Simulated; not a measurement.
# Sensitivity of the G0W0 gap of FeS2 (Marcasite)

A base run on FeS2 (Marcasite), then changed inputs.

Method: G0W0 on PBE, plane waves, PAW.

In doubt: one-shot GW on d or f shells is unsure, so the values of those runs are not to be relied on.

## Step 1: Starting point

It takes space group Pnnm (No. 58, orthorhombic). The conventional cell has a = 4.445 Å, b = 5.425 Å, c = 3.386 Å, α = 90.00°, β = 90.00°, γ = 90.00°. Nearest to Fe lie 6 S at 2.24 to 2.25 Å. S has 1 S at 2.21 Å and 3 Fe at 2.24 to 2.25 Å nearest. Farther neighbours and most contacts between anions are not listed.

Coordinates:

```cif
data_structure
_symmetry_space_group_name_H-M 'Pnnm'
_symmetry_Int_Tables_number 58
_cell_length_a 4.4446
_cell_length_b 5.4246
_cell_length_c 3.3864
_cell_angle_alpha 90.000
_cell_angle_beta 90.000
_cell_angle_gamma 90.000
_cell_volume 81.65
loop_
_atom_site_label
_atom_site_type_symbol
_atom_site_symmetry_multiplicity
_atom_site_Wyckoff_symbol
_atom_site_fract_x
_atom_site_fract_y
_atom_site_fract_z
_atom_site_occupancy
Fe1 Fe 2 a 0.00000 0.00000 0.00000 1
S1 S 4 g 0.20040 0.37870 0.00000 1
```

The cell and positions come from the Crystallography Open Database and are kept as given unless a step says otherwise. The default PAW set here is soft_2. Its files were made with PBE.

## Step 2: The base run: 4×2×4 mesh, 243 empty bands, screening to 120 eV

G0W0 replaces the xc potential by the self-energy, built once from these orbitals. Only a window of levels is corrected, while the sums run over the empty bands that the input names.

The input, input.yaml:

```yaml
crystal:
  lattice:
    - [4.4446, 0.0, 0.0]
    - [0.0, 5.4246, 0.0]
    - [0.0, 0.0, 3.3864]
  atoms:
    - { symbol: Fe, position: [0.0, 0.0, 0.0] }
    - { symbol: Fe, position: [0.5, 0.5, 0.5] }
    - { symbol: S, position: [0.2004, 0.3787, 0.0] }
    - { symbol: S, position: [0.7996, 0.6213, 0.0] }
    - { symbol: S, position: [0.7004, 0.1213, 0.5] }
    - { symbol: S, position: [0.2996, 0.8787, 0.5] }
kpoints:
  mp_grid: { grid: [4, 2, 4] }
hamiltonian:
  xc: pbe
scf:
  occupations: { method: fixed }
gw:
  n_empty_bands: 243
  ecut_chi: 120
  qp_bands: [v2, c2]
  qp_kpoints: band_edges
  screening: { model: contour_deformation }
```

Run with:

```sh
$ dft run input.yaml --threads 3 --pin off --max-ram 92160MiB --backend cuda --events-out ev --progress --plain --runs-dir out --devices 1 --max-vram 13GiB
```

Numbers of over 12 decimals in the logs are rounded to 6 here.

What it wrote:

```text
GPUs: using 1 of 1 available (devices: 1).
Engine: dft, x86_64-unknown-linux-gnu
Pseudopotentials: kind: paw
Pseudopotential: Fe, paw, valence charge 16, recommended cutoff 420 eV (normal), Fe.paw
Pseudopotential: S, paw, valence charge 6, recommended cutoff 420 eV (normal), S.paw
Functional definition: PBE
  parameter kappa = 0.804
  parameter beta = 0.066725
  exchange = pbe_x(kappa = kappa, mu = beta*pi^2/3)
  correlation = pbe_c(beta = beta)
device memory: the entry about to start is reckoned to put 1.3 GiB on a device that reports 44.4 GiB free (of which the cap on the GPU budget leaves the run 13.0 GiB)
GPU FFT provider: cuFFT
GPU libraries: cuBLAS 13.8.2, cuFFT 12.4.0, cuSOLVER 12.3.4
Crystal: 6 atoms, lattice volume = 81.647 Å³
Basis set: ecut = 420 eV, 1607 PW (Γ)
Bands: 34, of which v1, the nominal top of the filled ones, is band 28 counted from 1 (27 counted from 0)
Symmetry: 8 space group operations
Space group: Pnnm (ITA 58), of the structure as read, at distance tolerance 4.3e-5 Å
k-points: 18 of 32
Non-local potential: Fe, projectors of the file, l = 0: 3, l = 1: 2, l = 2: 3, l = 3: 1
Non-local potential: S, projectors of the file, l = 0: 2, l = 1: 2, l = 2: 2
PAW form: soft (Blöchl's): semilocal exchange-correlation on the pseudo side does not see the compensation charge
PAW one-centre angular grid: Fe, 590 points (default); XC on 64 Gauss nodes
PAW one-centre angular grid: S, 110 points (default); XC on 64 Gauss nodes
Initial density: superposition of atomic densities (neutral atoms: chi_scale 0, normalization atom), corrected by the library's trained network
Initial wavefunctions: pseudopotential atomic-orbital guess
GPU buffer pool allocated for 28800 grid points (all kernels)
GPU transforms: local potential and band sums: pruned to the plane-wave sphere, on 30×40×24
Functional: x = pbe(κ = 0.804, μ = 0.219515), c = pbe(β = 0.066725)
SCF iter   1: F=—  HF=-12572.385367 eV  |F-HF|=—  |Δ(HF+E_count)|=         —  Δρ=6.25e-3  dr2=9.04e-3  ethr=1.77e-3  ⟨swp⟩=4.7  Hψ=2163  notcnv=0  defer=66
preconditioner: auto → Resta (q_TF=auto, 2.562 Å⁻¹)  ε∞=13.1  [insulator: Δε(μ)=0.901 eV  Ē_g=7.468 eV  n_scr=20 (ndim 8)  ℏωp=26.0 eV  f_vac=0.000  ε∞_Penn≈13.1]
SCF iter   2: F=—  HF=-12572.381949 eV  |F-HF|=—  |Δ(HF+E_count)|=   3.42e-3  Δρ=3.36e-3  dr2=3.13e-3  ethr=1.61e-5  ⟨swp⟩=2.0  Hψ=1147  notcnv=0  defer=72
SCF iter   3: F=—  HF=-12572.383467 eV  |F-HF|=—  |Δ(HF+E_count)|=   1.52e-3  Δρ=4.55e-3  dr2=1.53e-2  ethr=5.59e-6  ⟨swp⟩=2.4  Hψ=1097  notcnv=0  defer=72  recentre
SCF iter   4: F=—  HF=-12572.381889 eV  |F-HF|=—  |Δ(HF+E_count)|=   1.58e-3  Δρ=5.82e-4  dr2=1.31e-4  ethr=5.59e-6  ⟨swp⟩=2.7  Hψ=972  notcnv=0  defer=69
[...]
NSCF: frozen V_eff on 18 k-points
G₀W₀ screening: q 1/18
[... further progress lines ...]
SCF converged after 8 iterations
Free energy (F): -12572.381899 eV
Harris-Foulkes:  -12572.381899 eV  (|F-HF|=2.16e-8)
Internal energy: -12572.381899 eV  (E = F + TS)
E sigma→0 (E₀):  -12572.381899 eV
Fermi energy:    12.477333 eV
--- Per-component energies (eV) ---
  E_band       = -491.616881
  E_kinetic    = 1145.298021
  E_local      = -6164.759696  (includes V_loc(G=0)·N_el)
  E_nonlocal   = 541.094170
  E_hartree    = 2628.918742
  E_xc         = -629.756793
  E_vxc        = -661.419061  (∫ρ·V_xc dr)
  E_paw        = -5128.941307  (= ΣΔE_a)
  E_vpaw       = -609.684963  (= ΣTr[D̂ρ^β])
  E_aug_tail   = 0.001691  (compensation charges beyond the density's cutoff)
  E_ewald      = -4964.236727
  E_smearing   = -0.000000  (= −TS)
  E_closure    = -0.000000  (closes the sum)
  Σ components = -12572.381899   (vs F -12572.381899, Δ=0.00e0)
--- Band table (eV; the first three rows and the last of 18) ---
  k-point 0: bands = [... 24 lower, 11.5304, 11.7522, 11.7988, 11.9763, 13.7286, 13.9173, 15.2869, 15.5776, ... 2 higher]
  k-point 1: bands = [... 24 lower, 11.5553, 11.5696, 12.3210, 12.4337, 14.0542, 14.1641, 14.2036, 14.9668, ... 2 higher]
  k-point 2: bands = [... 24 lower, 11.5871, 11.5871, 12.1223, 12.1223, 13.9601, 13.9601, 14.1521, 14.1521, ... 2 higher]
  k-point 17: bands = [... 24 lower, 11.8956, 11.8956, 12.1678, 12.1678, 14.1756, 14.1756, 14.5422, 14.5422, ... 2 higher]
--- G₀W₀: contour deformation, 7 samples at zero and on the imaginary axis and 1 off it, 32 q-points, 243 empty bands' worth ---
  eigenvalues of the whole cell's RPA ε∞ on this k-mesh (on a slab, of 1 + 4πα/V) = 18.5713, 20.0852, 20.7593; static W/v taken at q = 0 is 0.050829
  bands read: the sum over 271 bands ends inside a degenerate multiplet in 14 slots, whose members it reads at an even weight; the widest, k=2: bands 271 to 272 (counted from 1) at 1/2 each
  gw.qp_kpoints: band_edges: 18 of 18 stored k-points solved, in 1 pass; an edge of the gap read off the rows below is read off those points alone
    ik  band        ε_KS         Σx   Σc(E_QP)       V_xc       Z   E_QP_lin       E_QP  E_QP is
     0    27     11.7988   -33.8193     5.1885   -29.3413  0.6387    12.4933    12.5094  root
     0    28     11.9763   -30.7281     3.0346   -28.3801  0.6605    12.6524    12.6629  root
     0    29     13.7286   -11.5469    -3.8099   -15.5209  0.7528    13.8932    13.8928  root
     0    30     13.9173   -25.5849    -3.7672   -30.2418  0.6694    14.8320    14.8071  root
     1    27     12.3210   -33.5048     5.2942   -28.8268  0.6551    12.9272    12.9371  root
     1    28     12.4337   -33.5284     5.5681   -28.5386  0.6573    13.0030    13.0120  root
     1    29     14.0542   -23.9308    -4.3240   -29.0894  0.6716    14.9126    14.8887  root
     1    30     14.1641   -21.8210    -4.3592   -26.9080  0.6801    14.9094    14.8920  root
[...]
17    27     12.1678   -36.1975     6.7330   -30.1536  0.6332    12.8405    12.8568  root
    17    28     12.1678   -36.1975     6.7330   -30.1536  0.6332    12.8405    12.8568  root
    17    29     14.1756   -15.3526    -3.7883   -19.5500  0.7247    14.5885    14.5846  root
    17    30     14.1756   -15.3526    -3.7883   -19.5500  0.7247    14.5885    14.5846  root
```

Run time: 18 s. Hardware: 1 × NVIDIA H100 80GB HBM3 (shared by 6 runs) with 3 threads of AMD EPYC 7R13 (Zen 3), shared host; peak memory 1.4 GiB.

Reading the cycles: dr2 is the Hartree energy of the density residual (eV), the measure of convergence; HF is the Harris–Foulkes estimate of the energy, which meets the free energy F at convergence.

Numbers from this step:

```yaml
bands_summed: 271
rpa_eps_infinity_on_this_mesh_eigenvalues: 18.57, 20.09, 20.76
plane_waves_in_the_screening_matrix: 225
q_points_in_the_mesh: 32
g0w0_gap_on_the_mesh: 0.8508 eV
k_of_the_valence_top: 0.25, 0, 0.25
k_of_the_conduction_bottom: 0, 0, 0
starting_gap_on_the_mesh: 0.8832 eV
z_at_the_valence_top: 0.6616
z_at_the_conduction_bottom: 0.7528
least_direct_g0w0_gap_on_the_computed_points: 1.230 eV
```

The gap on the mesh goes from 0.88 eV to 0.85 eV, a correction of −0.03 eV, though a band edge has moved to another state.

## Step 3: Variant: fewer bands

input.yaml: that of step 2 with these lines changed.

```diff
@@ -19,4 +19,4 @@
 gw:
-  n_empty_bands: 243
-  ecut_chi: 120
+  n_empty_bands: 92
+  ecut_chi: 100
   qp_bands: [v2, c2]
```

What it wrote:

```text
GPUs: using 1 of 1 available (devices: 1).
[...]
GPU FFT provider: cuFFT
GPU libraries: cuBLAS 13.8.2, cuFFT 12.4.0, cuSOLVER 12.3.4
Crystal: 6 atoms, lattice volume = 81.647 Å³
Basis set: ecut = 420 eV, 1607 PW (Γ)
Bands: 34, of which v1, the nominal top of the filled ones, is band 28 counted from 1 (27 counted from 0)
[... 1 set-up line as in the run before ...]
[...]
k-points: 18 of 32
[...]
GPU buffer pool allocated for 28800 grid points (all kernels)
[...]
SCF iter   1: F=—  HF=-12572.385367 eV  |F-HF|=—  |Δ(HF+E_count)|=         —  Δρ=6.25e-3  dr2=9.04e-3  ethr=1.77e-3  ⟨swp⟩=4.7  Hψ=2163  notcnv=0  defer=66
[...]
SCF iter   8: F=-12572.381899 eV  HF=-12572.381899 eV  |F-HF|=2.16e-8  |Δ(HF+E_count)|=  7.49e-10  Δρ=5.94e-6  dr2=2.60e-8  ethr=1.79e-10  ⟨swp⟩=7.8  Hψ=1985  notcnv=0
SCF 1 converged in 8 iterations: F = -12572.381899 eV  dr2 = 2.60e-8
[...]
NSCF: frozen V_eff on 18 k-points
[...]
G₀W₀ screening: q 1/18
[... further progress lines ...]
SCF converged after 8 iterations
Free energy (F): -12572.381899 eV
[...]
Internal energy: -12572.381899 eV  (E = F + TS)
E sigma→0 (E₀):  -12572.381899 eV
Fermi energy:    12.477333 eV
[...]
--- Band table (eV; the first three rows and the last of 18) ---
  k-point 0: bands = [... 24 lower, 11.5304, 11.7522, 11.7988, 11.9763, 13.7286, 13.9173, 15.2869, 15.5776, ... 2 higher]
  k-point 1: bands = [... 24 lower, 11.5553, 11.5696, 12.3210, 12.4337, 14.0542, 14.1641, 14.2036, 14.9668, ... 2 higher]
  k-point 2: bands = [... 24 lower, 11.5871, 11.5871, 12.1223, 12.1223, 13.9601, 13.9601, 14.1521, 14.1521, ... 2 higher]
  k-point 17: bands = [... 24 lower, 11.8956, 11.8956, 12.1678, 12.1678, 14.1756, 14.1756, 14.5422, 14.5422, ... 2 higher]
[...]
`?` marks the rows in doubt; gw_qp.tsv's column doubts and the gw_qp event give each row's grounds
[...]
0    27     11.7988   -33.8193     5.4306   -29.3413  0.6405    12.7248    12.7514  root
     0    28     11.9763   -30.7281     3.3007   -28.3801  0.6625    12.9108    12.9291  root
     0    29     13.7286   -11.5469    -3.4919   -15.5209  0.7546    14.2150    14.2107  root
     0    30     13.9173   -25.5849    -3.5278   -30.2418  0.6706    15.0971    15.0465  root
     1    27     12.3210   -33.5048     5.5424   -28.8268  0.6566    13.1671    13.1854  root
     1    28     12.4337   -33.5284     5.8136   -28.5386  0.6586    13.2404    13.2576  root
     1    29     14.0542   -23.9308    -4.0769   -29.0894  0.6728    15.1820    15.1358  root
     1    30     14.1641   -21.8210    -4.0987   -26.9080  0.6813    15.1896    15.1525  root
[...]
5    29     13.3606   -24.2521    -4.8262   -30.3138  0.6719    14.6457    14.5961  root ?
     5    30     13.3606   -24.2521    -4.8262   -30.3138  0.6719    14.6457    14.5961  root ?
[...]
17    27     12.1678   -36.1975     6.9641   -30.1536  0.6344    13.0606    13.0880  root
    17    28     12.1678   -36.1975     6.9641   -30.1536  0.6344    13.0606    13.0880  root
    17    29     14.1756   -15.3526    -3.4962   -19.5500  0.7263    14.8892    14.8767  root
    17    30     14.1756   -15.3526    -3.4962   -19.5500  0.7263    14.8892    14.8767  root
```

The job ended after 12 s (1 × NVIDIA H100 80GB HBM3 (shared by 6 runs) with 3 threads; peak memory 1.2 GiB; 20 s of CPU time).

Against the base:

| setting | base | variant |
| --- | --- | --- |
| empty bands | 243 | 92 |
| screening cutoff (eV) | 120 | 100 |

| quantity | variant | base |
| --- | --- | --- |
| starting gap on the mesh | 0.883 | 0.883 |
| G0W0 gap on the mesh | 0.920 | 0.851 |
| least direct G0W0 gap on the computed points | 1.282 | 1.230 |
| Z at the valence top | 0.663 | 0.662 |
| Z at the conduction bottom | 0.755 | 0.753 |

## Step 4: Variant: wider window of levels

input.yaml: that of step 3 with these lines changed.

```diff
@@ -19,6 +19,6 @@
 gw:
-  n_empty_bands: 92
+  n_empty_bands: 185
   ecut_chi: 100
-  qp_bands: [v2, c2]
-  qp_kpoints: band_edges
+  qp_bands: [v8, c6]
+  qp_kpoints: [[0, 0, 0]]
   screening: { model: contour_deformation }
```

What it wrote:

```text
GPUs: using 1 of 1 available (devices: 1).
[...]
GPU FFT provider: cuFFT
GPU libraries: cuBLAS 13.8.2, cuFFT 12.4.0, cuSOLVER 12.3.4
Crystal: 6 atoms, lattice volume = 81.647 Å³
Basis set: ecut = 420 eV, 1607 PW (Γ)
Bands: 34, of which v1, the nominal top of the filled ones, is band 28 counted from 1 (27 counted from 0)
[... 1 set-up line as in the run before ...]
[...]
k-points: 18 of 32
[...]
GPU buffer pool allocated for 28800 grid points (all kernels)
[...]
SCF iter   1: F=—  HF=-12572.385367 eV  |F-HF|=—  |Δ(HF+E_count)|=         —  Δρ=6.25e-3  dr2=9.04e-3  ethr=1.77e-3  ⟨swp⟩=4.7  Hψ=2163  notcnv=0  defer=66
[...]
SCF iter   8: F=-12572.381899 eV  HF=-12572.381899 eV  |F-HF|=2.16e-8  |Δ(HF+E_count)|=  7.49e-10  Δρ=5.94e-6  dr2=2.60e-8  ethr=1.79e-10  ⟨swp⟩=7.8  Hψ=1985  notcnv=0
SCF 1 converged in 8 iterations: F = -12572.381899 eV  dr2 = 2.60e-8
[...]
G₀W₀ screening: q 1/18
[... further progress lines ...]
SCF converged after 8 iterations
Free energy (F): -12572.381899 eV
[...]
Internal energy: -12572.381899 eV  (E = F + TS)
E sigma→0 (E₀):  -12572.381899 eV
Fermi energy:    12.477333 eV
[...]
--- Band table (eV; the first three rows and the last of 18) ---
  k-point 0: bands = [... 24 lower, 11.5304, 11.7522, 11.7988, 11.9763, 13.7286, 13.9173, 15.2869, 15.5776, ... 2 higher]
  k-point 1: bands = [... 24 lower, 11.5553, 11.5696, 12.3210, 12.4337, 14.0542, 14.1641, 14.2036, 14.9668, ... 2 higher]
  k-point 2: bands = [... 24 lower, 11.5871, 11.5871, 12.1223, 12.1223, 13.9601, 13.9601, 14.1521, 14.1521, ... 2 higher]
  k-point 17: bands = [... 24 lower, 11.8956, 11.8956, 12.1678, 12.1678, 14.1756, 14.1756, 14.5422, 14.5422, ... 2 higher]
[...]
0    21      9.0905   -18.2687     2.7408   -15.3247  0.7387     8.8867     8.8873  root
     0    22     10.8913   -18.9558     2.4298   -16.3540  0.7389    10.7187    10.7192  root
     0    23     11.1102   -29.7990     5.7766   -24.5525  0.6150    11.6233    11.6402  root
     0    24     11.4068   -31.6003     4.4616   -27.8799  0.6378    12.1280    12.1479  root
     0    25     11.5304   -31.9511     5.3068   -27.3068  0.6314    12.1761    12.1928  root
     0    26     11.7522   -33.8985     5.3028   -29.3492  0.6396    12.4878    12.5057  root
     0    27     11.7988   -33.8193     5.2444   -29.3413  0.6421    12.5473    12.5652  root
     0    28     11.9763   -30.7281     3.1121   -28.3801  0.6639    12.7281    12.7405  root
     0    29     13.7286   -11.5469    -3.7187   -15.5209  0.7539    13.9851    13.9840  root
     0    30     13.9173   -25.5849    -3.6735   -30.2418  0.6722    14.9342    14.9007  root
     0    31     15.2869   -12.1585    -4.4606   -16.9753  0.7223    15.6468    15.6431  root
     0    32     15.5776   -20.2553    -5.3180   -26.2843  0.6427    16.2705    16.2886  root
     0    33     15.8491   -19.1238    -5.9029   -25.6953  0.6625    16.5060    16.5176  root
     0    34     16.1658   -21.8156    -4.8712   -27.4151  0.6601    16.8795    16.8941  root
```

It took 13 s on 1 × NVIDIA H100 80GB HBM3 (shared by 6 runs) with 3 threads; peak memory 1.2 GiB; 19 s of CPU time.

Absolute levels on the run's own zero. QP, by row:

| k index | band | KS (eV) | Sigma_x (eV) | Sigma_c (eV) | Vxc (eV) | Z | QP linearised (eV) | QP (eV) | source | doubts |
| --- | --- | --- | --- | --- | --- | --- | --- | --- | --- | --- |
| 0 | 21 | 9.091 | -18.27 | 2.741 | -15.32 | 0.7387 | 8.887 | 8.887 | root |  |
| 0 | 22 | 10.89 | -18.96 | 2.43 | -16.35 | 0.7389 | 10.72 | 10.72 | root |  |
| 0 | 23 | 11.11 | -29.8 | 5.777 | -24.55 | 0.615 | 11.62 | 11.64 | root |  |
| 0 | 24 | 11.41 | -31.6 | 4.462 | -27.88 | 0.6378 | 12.13 | 12.15 | root |  |
| 0 | 25 | 11.53 | -31.95 | 5.307 | -27.31 | 0.6314 | 12.18 | 12.19 | root |  |
| 0 | 26 | 11.75 | -33.9 | 5.303 | -29.35 | 0.6396 | 12.49 | 12.51 | root |  |
| 0 | 27 | 11.8 | -33.82 | 5.244 | -29.34 | 0.6421 | 12.55 | 12.57 | root |  |
| 0 | 28 | 11.98 | -30.73 | 3.112 | -28.38 | 0.6639 | 12.73 | 12.74 | root |  |
| 0 | 29 | 13.73 | -11.55 | -3.719 | -15.52 | 0.7539 | 13.99 | 13.98 | root |  |
| 0 | 30 | 13.92 | -25.58 | -3.674 | -30.24 | 0.6722 | 14.93 | 14.9 | root |  |
| 0 | 31 | 15.29 | -12.16 | -4.461 | -16.98 | 0.7223 | 15.65 | 15.64 | root |  |
| 0 | 32 | 15.58 | -20.26 | -5.318 | -26.28 | 0.6427 | 16.27 | 16.29 | root |  |
| 0 | 33 | 15.85 | -19.12 | -5.903 | -25.7 | 0.6625 | 16.51 | 16.52 | root |  |
| 0 | 34 | 16.17 | -21.82 | -4.871 | -27.42 | 0.6601 | 16.88 | 16.89 | root |  |

Against the base:

| setting | base | variant |
| --- | --- | --- |
| empty bands | 243 | 185 |
| screening cutoff (eV) | 120 | 100 |
| levels asked | v2 to c2 | v8 to c6 |
| points asked | band edges | [[0, 0, 0]] |

## Step 5: Outcome

| Quantity | Value |
| --- | --- |
| base | 0.85 eV, 18 s |
| fewer bands | 0.92 eV, 12 s |
| wider window of levels | direct gap at the listed points 1.24 eV, 13 s |

What this shows: Fewer bands: the gap moves by +0.07 eV; such settings are too crude to quote. The variant differs from the base in empty bands and screening cutoff together, so the change can't be laid to one of them. Wider window of levels: only the listed points were computed; the least direct gap there is 1.24 eV, with empty bands, screening cutoff, levels asked and points asked changed against the base. All runs here use a coarse mesh and modest cutoffs; they test settings and are not final values. The 4×2×4 mesh is coarse for this cell (its supercell is 11 Å along the shortest edge). The RPA ε∞ on it, from the PBE start, is 18.57, 20.09 and 20.76; such meshes misread the long-range screening, most where the gap is narrow. The runs have no spin polarisation. For a closed low-spin shell that is the natural state; where a d or f shell is open it is a constraint, and the gap is then not the crystal's own. With d states at the gap, one-shot GW leans hard on its start.

[Paths, hosts, dates, memory and timing lines, banners, echoed tables and standing remarks are left out of the program output.]

[Logs are printed without paths, hosts, clocks, repeated set-up lines and the standing remarks that a program may print on its own settings, such as how far it seeks lower states.]

[Runs of the session that timed out or met a known fault of the program may be left out.]

[Cells called generated may have been cut or substituted from an entry of the Crystallography Open Database or the Materials Project.]

[Hosts, paths, dates, database ids (printed as entryN), source tags and the programs' standing remarks are cut or masked in the printed files.]
